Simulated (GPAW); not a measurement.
Consider BaF2 (Frankdicksonite, Fm-3m).

```
Ba F
1.0
     0.00000    3.10005    3.10005
     3.10005    0.00000    3.10005
     3.10005    3.10005    0.00000
Ba F
1 2
Direct
  0.00000 0.00000 0.00000
  0.75000 0.75000 0.75000
  0.25000 0.25000 0.25000
```

Absorber: atom 2, with 4 Ba at 2.68 Å (tetrahedral, site symmetry -43m). Method: GPAW, PBE, full core hole (charged cell), 18-atom cell with 7.6 Å between holes, 4×3×4 k points, dipole transitions, Gaussian full width 0.9 eV up to 4 eV, rising linearly to 3.5 eV at 25 eV.

**Question.** Where do the maxima of the F K edge fall?

Main maxima up to 24 eV above the zero (height): 0.9 eV (1.99), 4.3 eV (2.26), 7.5 eV (0.94), 14.8 eV (1.10) and 18.0 eV (1.21). A K edge sees empty p states on the absorber. The total-energy difference plus the lowest empty eigenvalue puts the zero at 695.30 eV. One term is added: -9.97 eV, since the hole is spin-paired here and a spin-polarised one costs that much less in the free atom (computed apart). The photon energy is then 685.33 eV. The functional and the charged cell's background leave an error of a few eV in such absolute values.

The F K spectrum (energy from the lowest empty level; intensity scaled to a mean of 1 over the first 20 eV):

| E (eV) | intensity |
| --- | --- |
| -2.0 | 0.00 |
| -1.5 | 0.00 |
| -1.0 | 0.00 |
| -0.5 | 0.01 |
| 0.0 | 0.21 |
| 0.5 | 1.27 |
| 1.0 | 1.95 |
| 1.5 | 0.90 |
| 2.0 | 0.53 |
| 2.5 | 1.11 |
| 3.0 | 1.62 |
| 3.5 | 1.81 |
| 4.0 | 2.11 |
| 4.5 | 2.12 |
| 5.0 | 1.02 |
| 5.5 | 0.37 |
| 6.0 | 0.32 |
| 6.5 | 0.52 |
| 7.0 | 0.80 |
| 7.5 | 0.94 |
| 8.0 | 0.89 |
| 8.5 | 0.82 |
| 9.0 | 0.76 |
| 9.5 | 0.71 |
| 10.0 | 0.70 |
| 10.5 | 0.72 |
| 11.0 | 0.73 |
| 11.5 | 0.70 |
| 12.0 | 0.69 |
| 12.5 | 0.72 |
| 13.0 | 0.80 |
| 13.5 | 0.91 |
| 14.0 | 1.02 |
| 14.5 | 1.09 |
| 15.0 | 1.09 |
| 15.5 | 1.05 |
| 16.0 | 1.00 |
| 16.5 | 1.01 |
| 17.0 | 1.08 |
| 17.5 | 1.17 |
| 18.0 | 1.21 |
| 18.5 | 1.17 |
| 19.0 | 1.05 |
| 19.5 | 0.89 |
| 20.0 | 0.73 |
| 20.5 | 0.63 |
| 21.0 | 0.58 |
| 21.5 | 0.61 |
| 22.0 | 0.68 |
| 22.5 | 0.79 |
| 23.0 | 0.92 |
| 23.5 | 1.04 |
| 24.0 | 1.13 |
| 24.5 | 1.17 |
| 25.0 | 1.16 |
| 25.5 | 1.11 |
| 26.0 | 1.06 |
| 26.5 | 1.02 |
| 27.0 | 1.01 |
| 27.5 | 1.05 |
| 28.0 | 1.11 |
| 28.5 | 1.18 |
| 29.0 | 1.24 |
| 29.5 | 1.25 |
| 30.0 | 1.23 |
| 30.5 | 1.15 |
| 31.0 | 1.05 |

The mesh is coarse (0.29 Å⁻¹ between points), so small maxima may be mesh ripples. The structure is a published determination, not relaxed.

What the underlying runs cost (GPAW, PBE, BaF2, cutoff 500 eV), all on 4 MPI ranks of Arm Neoverse V1, shared host:

| run | atoms | k-mesh | spectrum's k-mesh | empty bands | core hole | wall time |
| --- | --- | --- | --- | --- | --- | --- |
| SCF | 3 | 7×7×7 | – | – | – | 6.5 s |
| core-level spectrum | 18 | 3×3×3 | 4×3×4 | 215 | FCH | 7.3 min |

[Banner, clock and machine lines of the logs are left out without a mark of their own.]

[Logs are printed without paths, hosts, clocks, repeated set-up lines and the standing remarks that a program may print on its own settings, such as how far it seeks lower states.]

[Hosts, paths, dates, database ids (printed as entryN), source tags and the programs' standing remarks are cut or masked in the printed files.]

[Lists of maxima count a maximum above −3 eV only where it reaches 4 % of the highest in the window and stands out from its surroundings by 2 % of it (1.5 % where it reaches 55 %); shoulders and weaker maxima are passed over, and of the rest the first, up to two pre-edge ones and the few strongest are named.]

[This study's Quantum ESPRESSO runs used version 7.5.]
